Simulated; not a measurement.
# SiC (F-43m): Sb_Si, q = −1, part 2 of 2

Wanted: the geometry of Sb_Si at charge −1 in SiC (F-43m), and the states that it brings. We take a cell of 54 host atoms with 1 Si taken out and 1 Sb put in.

Plane-wave PAW DFT, r2SCAN; relaxation and single points of a defect supercell at fixed charge in a uniform background.

So far: The starting structure; Relaxing the atoms, r2SCAN.

### 3. Levels and charges at this geometry

Level of this step: plane-wave PAW DFT, r2SCAN; single point of a charged defect supercell on the structure relaxed with r2SCAN; PAW set soft_1.

This run also reports how far each state near the gap is spread, and the spin density at the nuclei.

Contents of qm1_M2.point/input.yaml:

```yaml
crystal:
  checkpoint: "../qm1_M2.relax.run"
  host: checkpoint
total_charge: -1
basis:
  ecutwfc: 500
  xc_grid: 2
hamiltonian:
  xc: r2scan
  pseudopotentials: { kind: paw, paw: { folder: soft_1 } }
kpoints:
  mp_grid: { grid: [2, 2, 2], shift: [0.5, 0.5, 0.5] }
magnetization:
  spin_polarized: true
  initial_magnetization: 2
  spin_locking: { lock_magnetization: hard }
scf:
  occupations: { method: fixed }
  max_iter: 60
output:
  forces: true
  eigenvalues: true
  charged_corrections:
    epsilon: 7.06
    static_epsilon: 10.43
    defect_position: [0.333333, 0.666667, 0.666667]
  eigenstates: { localisation: true }
  populations: true
  efg: {}
  band_densities: [{ bands: [v1, v1] }, { bands: [c1, c1] }]
  write_density: true
  write_potential: true
  volumetric_format: npy
  elf: true
checkpoint:
  read: "../qm1_M2.relax.run"
  write: "../qm1_M2.point.run"
  compress: false
  write_wavefunctions: false
  write_every: 100000
```

The run is started by

```sh
dft run input.yaml --threads 4 --pin off --max-ram 7536MiB --backend cpu --events-out ev --progress --plain --runs-dir out
```

Numbers of over 12 decimals in the logs are rounded to 6 here.

The program printed:

```text
[...]
crystal.checkpoint: the structure is that of <dir>, a `relax` run, at its step 9: its result, under r2scan at a charge of -1 e; 54 atoms read, 0 with a starting moment; crystal.structure_sha256 for this input is
Sb: output.efg is read without spin–orbit coupling, which moves field gradients at and beside such atoms by some per cent and up to a factor of two; PAW files take it under magnetization.noncollinear and magnetization.spin_orbit
[...]
Crystal: 54 atoms, lattice volume = 558.142 Å³
Basis set: ecut = 500 eV, 14163 PW (Γ), exchange–correlation on 144×144×144 points (8 copies of the dense FFT grid, shifted against one another)
Bands: 169, of which v1, the nominal top of the filled ones, is band 114 counted from 1 (113 counted from 0)
Symmetry: 1 space group operations
[...]
k-points: 4 of 8 (time reversal used)
[...]
Stability of the state it starts from, as read at its close in the collinear treatment: not read, because the mixer in use, unlike msr1, does not test its closes by its own steps (another_mixer); its run was given moments
Starting moments: Σ|m| = 2 μB on 54 of 54 sites; this step starts from the density that it was given
[...]
SCF iter   1: F=—  HF=-29908.530450 eV  |F-HF|=—  |Δ(HF+E_count)|=         —  Δρ=2.79e-7 (↑2.79e-7 ↓2.60e-7)  dr2=1.21e-9  dr2_τ=4.14e-12  dr2_m=4.71e-12  M=2.000 μB ∫|m|=2.029 μB  β_m=1.20  ethr=1.74e-12  ⟨swp⟩=3.5  Hψ=3181  notcnv=0
[...]
SCF iter   2: F=-29908.530450 eV  HF=-29908.530450 eV  |F-HF|=3.17e-10  |Δ(HF+E_count)|=  3.20e-10  Δρ=2.15e-7 (↑2.15e-7 ↓2.04e-7)  dr2=7.65e-10  dr2_τ=2.49e-12  dr2_m=1.21e-12  M=2.000 μB ∫|m|=2.029 μB  ethr=1.00e-12  ⟨swp⟩=6.0  Hψ=5644  notcnv=0
SCF 1 converged in 2 iterations: F = -29908.530450 eV  dr2 = 7.65e-10
[...]
this state was not tested for a lower state beside it, because the mixer in use, unlike msr1, does not test its closes by its own steps (another_mixer; see scf.mixing.algorithm and scf.lower_state_search)
SCF converged after 2 iterations
Magnetization: 2.0000 μB (115.0000 up, 113.0000 down)
Absolute magnetization: 2.0311 μB (∫|ρ↑−ρ↓|, with the PAW one-centre terms)
[...]
Per-site moments (μB) at R_I (Å): [(0.0077977, 0.777410), (0.00552429, 0.776627), (0.00788957, 0.776744), [... 51 left out ...]
Free energy (F): -29908.530450 eV
[...]
Internal energy: -29908.530450 eV  (E = F + TS)
E sigma→0 (E₀):  -29908.530450 eV
Fermi energy:    12.448899 (↑ 12.946433, ↓ 9.613488) eV
[...]
--- Forces (eV/Å), atoms counted from 1 ---
  atom   1  Si     0.00408353     0.00116820    -0.00551243
  atom   2  C     -0.00345465     0.00269607     0.00286868
  [... 10 atoms left out ...]
  atom  13  Si    -0.00269745    -0.00141698    -0.00358402
  [... 3 atoms left out ...]
  atom  17  Si     0.00348358     0.00968576     0.00061246
  atom  18  C     -0.00332535    -0.00272465    -0.00298238
  [... 6 atoms left out ...]
  atom  25  Si     0.00332628     0.00298963    -0.00210631
  [... 3 atoms left out ...]
  atom  29  Si     0.00070925    -0.00174244     0.00406801
  atom  30  C     -0.00761206    -0.00285980    -0.00921720
  [... 2 atoms left out ...]
  atom  33  Si     0.00412668     0.00240764     0.00501368
  atom  34  C     -0.00040538    -0.00119612    -0.00574328
  atom  35  Sb     0.00948314    -0.00536179     0.01120749
  atom  36  C     -0.00384512    -0.00037328    -0.00189955
  [... 18 atoms left out ...]
  max |Σ_I F_I| component: 1.22e-3 eV/Å
--- PAW observables at the nuclei: V_zz in 10²¹ V/m², potentials from the cell's mean, atoms counted from 1 ---
  [... 24 lines on atoms farther from the defect left out ...]
  atom  13  Si V_zz =    -0.866172   η = 0.6808   by run symmetry: allowed
            electrostatic potential = -1362.030273 V   contact ρ = 12850.552916 e/Å³   contact ρ_s (e/Å³): all electrons +0.055221, valence +0.052170
  [... 6 lines on atoms farther from the defect left out ...]
  atom  17  Si V_zz =    -0.874431   η = 0.8927   by run symmetry: allowed
[...]
atom  18  C  V_zz =    +1.978273   η = 0.0317   by run symmetry: allowed
[...]
atom  25  Si V_zz =    -0.898572   η = 0.7660   by run symmetry: allowed
[...]
atom  29  Si V_zz =    -0.869521   η = 0.9498   by run symmetry: allowed
[...]
atom  30  C  V_zz =    +1.984528   η = 0.0308   by run symmetry: allowed
[...]
atom  33  Si V_zz =    -0.873261   η = 0.8963   by run symmetry: allowed
[...]
atom  34  C  V_zz =    +1.975173   η = 0.0316   by run symmetry: allowed
[...]
atom  35  Sb V_zz =    +0.122755   η = 0.6967   by run symmetry: allowed
[...]
atom  36  C  V_zz =    +1.892190   η = 0.0039   by run symmetry: allowed
[...]
--- Charged-cell corrections in eV (Makov–Payne, q = -1.000 e, ε = 7.060 of the electrons, 10.430 with the ions) ---
[...]
E_corr1          = +0.357746  (monopole, q²α_M/2εL)
  F Makov-Payne    = n/a  (the rows are of the electrons' constant alone; dft place-levels tells what screens the charge)
[...]
--- Band table (eV; the first three rows and the last of 8) ---
[...]
[... further k-points left out ...]
--- Löwdin populations: 54 sites ---
  site symbol       q [e]    m [muB]
     0     Si      2.9722     0.0404
     1      C      4.9857     0.0151
  [... 10 atoms left out ...]
    12     Si      2.9746     0.0478
  [... 3 atoms left out ...]
    16     Si      2.9771     0.0502
    17      C      5.0045     0.0274
  [... 6 atoms left out ...]
    24     Si      2.9736     0.0454
  [... 3 atoms left out ...]
    28     Si      2.9765     0.0499
    29      C      5.0031     0.0244
  [... 2 atoms left out ...]
    32     Si      2.9770     0.0501
    33      C      5.0043     0.0270
    34     Sb     13.4815     0.0726
    35      C      5.0141     0.0503
  [... 18 atoms left out ...]
  spilling = 0.010825 (of n_electrons = 228.000000)
--- Band densities, each state counted as filled ---
  window                                       electrons  max residual (eV)  cut levels
  bands: [v1, v1]                    1.000000 + 1.000000             5.2e-6           0
  bands: [c1, c1]                    1.000000 + 1.000000             5.7e-6           0
```

The job ended after 71 s (4 threads of Intel Xeon Platinum 8259CL at 2.50GHz (Skylake/Cascade Lake), shared host; peak memory 2.9 GiB).

From eigenstates.tsv, first k-point; energies on the run's zero. The participation number counts the atoms that a state is spread over, of 54; bands count from 0.

```tsv
spin	band	energy (eV)	occupation	participation	largest share on	share
down	107	8.870	1.00	37.1	C38	0.05
down	108	8.961	1.00	42.3	C38	0.04
down	109	9.078	1.00	41.3	C10	0.04
down	110	9.079	1.00	41.3	C50	0.04
down	111	9.612	1.00	40.7	C44	0.03
down	112	9.614	1.00	40.7	C50	0.03
down	113	12.534	0.00	49.3	Sb35	0.04
down	114	12.612	0.00	50.1	Sb35	0.03
down	115	12.617	0.00	50.1	Sb35	0.03
down	116	13.246	0.00	47.2	Sb35	0.05
down	117	13.347	0.00	50.0	Sb35	0.04
up	109	9.054	1.00	41.9	C10	0.04
up	110	9.054	1.00	41.9	C10	0.04
up	111	9.586	1.00	40.7	C50	0.03
up	112	9.586	1.00	40.7	C42	0.03
up	113	12.261	1.00	48.7	Sb35	0.04
up	114	12.415	1.00	50.0	Sb35	0.03
up	115	12.459	0.00	50.0	Sb35	0.03
up	116	13.032	0.00	46.8	Sb35	0.05
up	117	13.181	0.00	49.8	Sb35	0.04
up	118	13.211	0.00	49.5	Sb35	0.04
up	119	13.582	0.00	46.1	Sb35	0.04
```

Under r2SCAN at the first k-point of a 2×2×2 shifted mesh, the highest filled state is spin up, spread over 50 of 54 atoms, and the lowest empty one, 0.04 eV above it, is spin up, spread over 50 of 54 atoms.

Löwdin populations of the atoms near the centre, and their excess over far atoms of the same element, which can also hold differences between inequivalent host sites (the log counts sites from 0):

```tsv
atom	distance from the centre (Å)	electrons	excess
Sb35	0.01	13.482	-
C36	2.05	5.014	0.024
C18	2.05	5.005	0.014
C34	2.05	5.004	0.014
C30	2.06	5.003	0.013
Si29	3.12	2.977	0.005
Si17	3.12	2.977	0.006
Si33	3.12	2.977	0.006
```

The atoms' spheres hold 0.40 of the 2 μB, none over 0.03 μB.

Contact couplings A = (2/3) μ0 ge μB gN μN ρs / (2S h), for each element's most abundant magnetic isotope:

```tsv
atom	isotope	distance from the centre (Å)	contact spin density (e/Å³)	A (MHz)
Sb35	121Sb	0.01	1.12	89.7
C36	13C	2.05	0.505	42.1
C18	13C	2.05	0.331	27.5
C34	13C	2.05	0.325	27.0
C10	13C	5.66	0.309	25.8
C30	13C	2.06	0.301	25.1
C38	13C	5.66	0.287	23.9
C46	13C	3.61	0.236	19.7
C8	13C	3.61	0.232	19.3
C12	13C	3.61	0.231	19.2
```

Spin density in the ac plane at fractional y = 0.667, through the centre, with atoms of Si and Sb within 0.45 Å of it.

Values in units of 1e-2 e/Å³, 13 rows by 16 columns, each cell a mean:
```
0.1 0.7 1.0 1.0 0.9 0.3 0.2 0.4 0.5 0.5 0.4 0.2 0.5 0.4 0.4 0.3
0.2 0.3 0.8 1.1 0.9 0.5 0.2 0.3 0.5 0.6 0.5 0.2 0.3 0.4 0.4 0.4
0.4 0.4 0.3 0.6 0.8 0.4 0.6 0.6 0.3 0.6 0.6 0.2 0.2 0.3 0.4 0.4
0.2 0.2 0.2 0.1 0.3 0.5 0.2 0.5 0.3 0.2 0.3 0.2 0.3 0.3 0.2 0.2
0.2 0.9 1.2 1.1 0.7 0.7 0.4 0.6 0.6 0.6 0.4 0.3 1.1 0.9 0.8 0.5
0.3 0.4 1.3 1.7 1.6 0.6 0.2 0.6 0.9 0.9 0.7 0.2 0.7 1.0 0.9 0.8
0.2 0.0 0.2 1.1 1.5 0.8 0.1 0.2 0.5 0.8 0.7 0.2 0.1 0.4 0.6 0.5
0.1 0.1 0.1 0.1 0.8 0.7 0.1 0.2 0.2 0.3 0.5 0.2 0.2 0.1 0.1 0.3
0.1 0.4 0.5 0.5 0.4 0.2 0.2 0.4 0.4 0.3 0.2 0.2 0.5 0.4 0.3 0.2
0.2 0.4 0.8 0.9 1.0 0.5 0.3 0.6 0.6 0.7 0.6 0.2 0.8 0.9 0.8 0.6
0.3 0.1 0.5 0.9 1.1 0.7 0.2 0.3 0.6 0.7 0.6 0.3 0.3 0.7 1.0 0.8
0.4 0.0 0.0 0.4 1.1 0.9 0.3 0.1 0.2 0.5 0.5 0.3 0.3 0.3 0.7 1.0
0.1 0.3 0.3 0.3 0.3 0.2 0.1 0.1 0.2 0.2 0.2 0.2 0.4 0.3 0.2 0.2
```
Columns run along a (9.2 Å), rows up along c (9.2 Å). Atoms in or near the plane, at fractional coordinates: Si at (0.00, 0.01), Si at (0.00, 0.33), Si at (0.00, 0.67), Si at (0.33, 0.01), Si at (0.33, 0.33), Sb at (0.33, 0.67), Si at (0.67, 0.00), Si at (0.67, 0.33), Si at (0.67, 0.67).

Valence density in the ac plane at fractional y = 0.667, through the centre, with atoms of Si and Sb within 0.45 Å of it. It is the smooth field of the valence electrons, not physical close to the nuclei.

Values in e/Å³, 13 rows by 16 columns, each cell a mean:
```
 0  0  0  0  0  0  0  0  0  0  0  0  0  0  0  0
 1  1  0  0  0  0  1  0  0  0  0  1  1  0  0  0
 1  1  1  0  1  0  1  1  1  0  0  1  1  1  0  0
 0  1  1  1  4  6  1  1  1  0  0  1  1  1  1  0
 0  0  0  0  3 10  5  1  0  0  0  0  0  0  0  0
 0  1  0  0  0  1  2  0  0  0  0  1  0  0  0  0
 1  1  1  0  0  0  1  1  0  0  0  1  1  0  0  0
 1  1  1  1  0  0  1  1  1  0  0  1  1  1  1  0
 0  0  0  0  0  0  0  0  0  0  0  0  0  0  0  0
 0  0  0  0  0  0  0  0  0  0  0  0  0  0  0  0
 1  1  0  0  0  0  1  1  0  0  0  1  1  0  0  0
 1  1  1  1  0  0  1  1  1  0  0  1  1  1  0  0
 0  1  1  1  0  0  1  1  1  0  0  0  1  1  1  0
```
Columns run along a (9.2 Å), rows up along c (9.2 Å). Atoms in or near the plane, at fractional coordinates: Si at (0.00, 0.01), Si at (0.00, 0.33), Si at (0.00, 0.67), Si at (0.33, 0.01), Si at (0.33, 0.33), Sb at (0.33, 0.67), Si at (0.67, 0.00), Si at (0.67, 0.33), Si at (0.67, 0.67).

ELF in the ac plane at fractional y = 0.667, through the centre, with atoms of Si and Sb within 0.45 Å of it. It is the smooth field of the valence electrons, not physical close to the nuclei.

Ten even steps from '_' (0.03) to '@' (0.86), each cell a mean:
```
::::--++++==++--::::::--========::::::::==++====--::
****++--::....--==****++--....::--++**++==::....::==
@@@@@@**::____::++%%@@@@**::____--##@@@@%%==..__..++
%%@@@@##++::::::==##@@@@%%**--..--##%%@@@@##==..::++
%%%%%%####++----==**%%%%%%%%##--==##%%%%%%%%%%++--++
%%@@%%##%%++--::::==####%%@@@@**--**@@@@##%%@@%%====
++%%@@%%##++::____..==**##%%@@%%::--##@@@@%%@@@@++::
====####**++::______..==++**##**----==**%%##%%%%++--
--::--==------::______::----====::::--::++++++++--::
****++==::..::--::....----::..::--++**++==--....::==
%%@@@@##--....::==========::__..==##@@@@%%==..__..++
%%@@@@%%**--..::==**####**==::..--##%%@@@@##==....==
%%%%%%%%%%##==--++##%%######++--==##%%%%%%%%##++--++
%%@@%%%%@@@@##--==%%@@%%%%@@%%++--**@@@@##%%@@%%==--
++%%@@%%%%@@%%--::**@@@@%%@@@@##::--##@@@@%%@@@@++::
====##%%##%%%%==----**%%%%%%@@##----==**%%##%%%%++--
--::--++==++++--::--::==++++++++::::--::++++==++==::
++**++--::..::--==**++==--....::--==**++==::....::==
%%@@@@##--____--**@@@@%%++::____--##@@@@%%==..__..++
%%@@@@%%**--..--**%%@@@@%%++::..--##@@@@@@##==::::==
%%%%%%%%%%##==--**%%%%%%%%%%**--==##%%%%%%%%%%++--++
%%@@%%##@@@@##--++@@@@%%%%@@@@**--**@@@@##%%@@%%==--
==%%@@%%%%@@%%--::**@@@@%%@@@@##::--##@@@@%%@@@@++::
====%%%%##%%%%==----++%%%%%%%%##--====##%%%%%%%%++--
```
Columns run along a (9.2 Å), rows up along c (9.2 Å). Atoms in or near the plane, at fractional coordinates: Si at (0.00, 0.01), Si at (0.00, 0.33), Si at (0.00, 0.67), Si at (0.33, 0.01), Si at (0.33, 0.33), Sb at (0.33, 0.67), Si at (0.67, 0.00), Si at (0.67, 0.33), Si at (0.67, 0.67).

From the caveats of place-levels on the r2SCAN run of this state at a 2×2×2 shifted mesh, each cut to its opening words:

- charge −1 (2 μB): it parts from the run at its places by a charge that spreads by about 2.7 Å along one vector (1.3 Å or more is wide), by its potential at epsilon 7.06, taken [...]
- charge −1 (2 μB): its moments are held at its close (magnetization.spin_locking), by a field of 0.498 eV a Bohr magneton, and its energy and levels are of the state that this [...]
- charge −1 (2 μB): filled levels lie above empty ones at the fixed electron count
- charge −1 (2 μB): flagged: stability check not made

### 4. Outcome

- charge: −1
- total moment: 2.00 μB, locked in the input
- energy over the lowest state of this charge, uncorrected: 0.83 eV
- energy gained in the first finished relaxation of this state as set up: 3.82 eV, from the randomly displaced start
- largest displacement from the ideal sites: 0.17 Å
- neighbours of Sb35: C 2.05, C 2.05, C 2.05, C 2.06, Si 3.11, Si 3.11, Si 3.11, Si 3.12, Si 3.12, Si 3.12, Si 3.12, Si 3.13, Si 3.13, Si 3.13 Å
- move of Sb35 off its site: 0.01 Å
- highest filled state at the first k-point: spin up, spread over 50 of 54 atoms
- lowest empty state at the first k-point: 0.04 eV above it, spin up, spread over 50 of 54 atoms

**Reading.** At charge −1 the cell relaxes by 3.82 eV from its start (a figure that depends in part on that start) in its first finished relaxation; after the last one (r2SCAN) atoms stand up to 0.17 Å from the ideal sites; at the first k-point the highest filled state is spread over 50 of 54 atoms and the lowest empty one lies 0.04 eV above it. place-levels (r2SCAN) holds charge −1 at 0 μB (lowest) and 2 μB (0.82 eV over the lowest), and puts (0/−1) at 1.75 eV (with band filling) (no change of the lowest state) above the valence top, with a gap of 1.71 eV. Another run of this charge, with another spin or start, lies 0.83 eV lower under r2SCAN at a 2×2×2 shifted mesh, so this is not the ground state. The energy fell by 3.819 eV from the randomly displaced start; against the sites as typed, C30 ends farthest off, by 0.17 Å. Under r2SCAN the spin or a carrier reads as spread out; as far as it is, those hyperfine couplings shrink as the cell grows and aren't those of a centre alone. What this leaves open: r2SCAN makes the gap too small and tends to spread out bound carriers; spin–orbit coupling, which can matter with heavy atoms, is left out.

[Logs are printed without paths, hosts, clocks, repeated set-up lines and the standing remarks that a program may print on its own settings, such as how far it seeks lower states.]

[Hosts, paths, dates, database ids (printed as entryN), source tags and the programs' standing remarks are cut or masked in the printed files.]

[A defect's name tells the site on which it was built; relaxed atoms can leave that site.]

[For some hosts the program warned that the k-mesh of the response run may be too coarse for force constants and the static dielectric constant; such warnings are not shown here.]
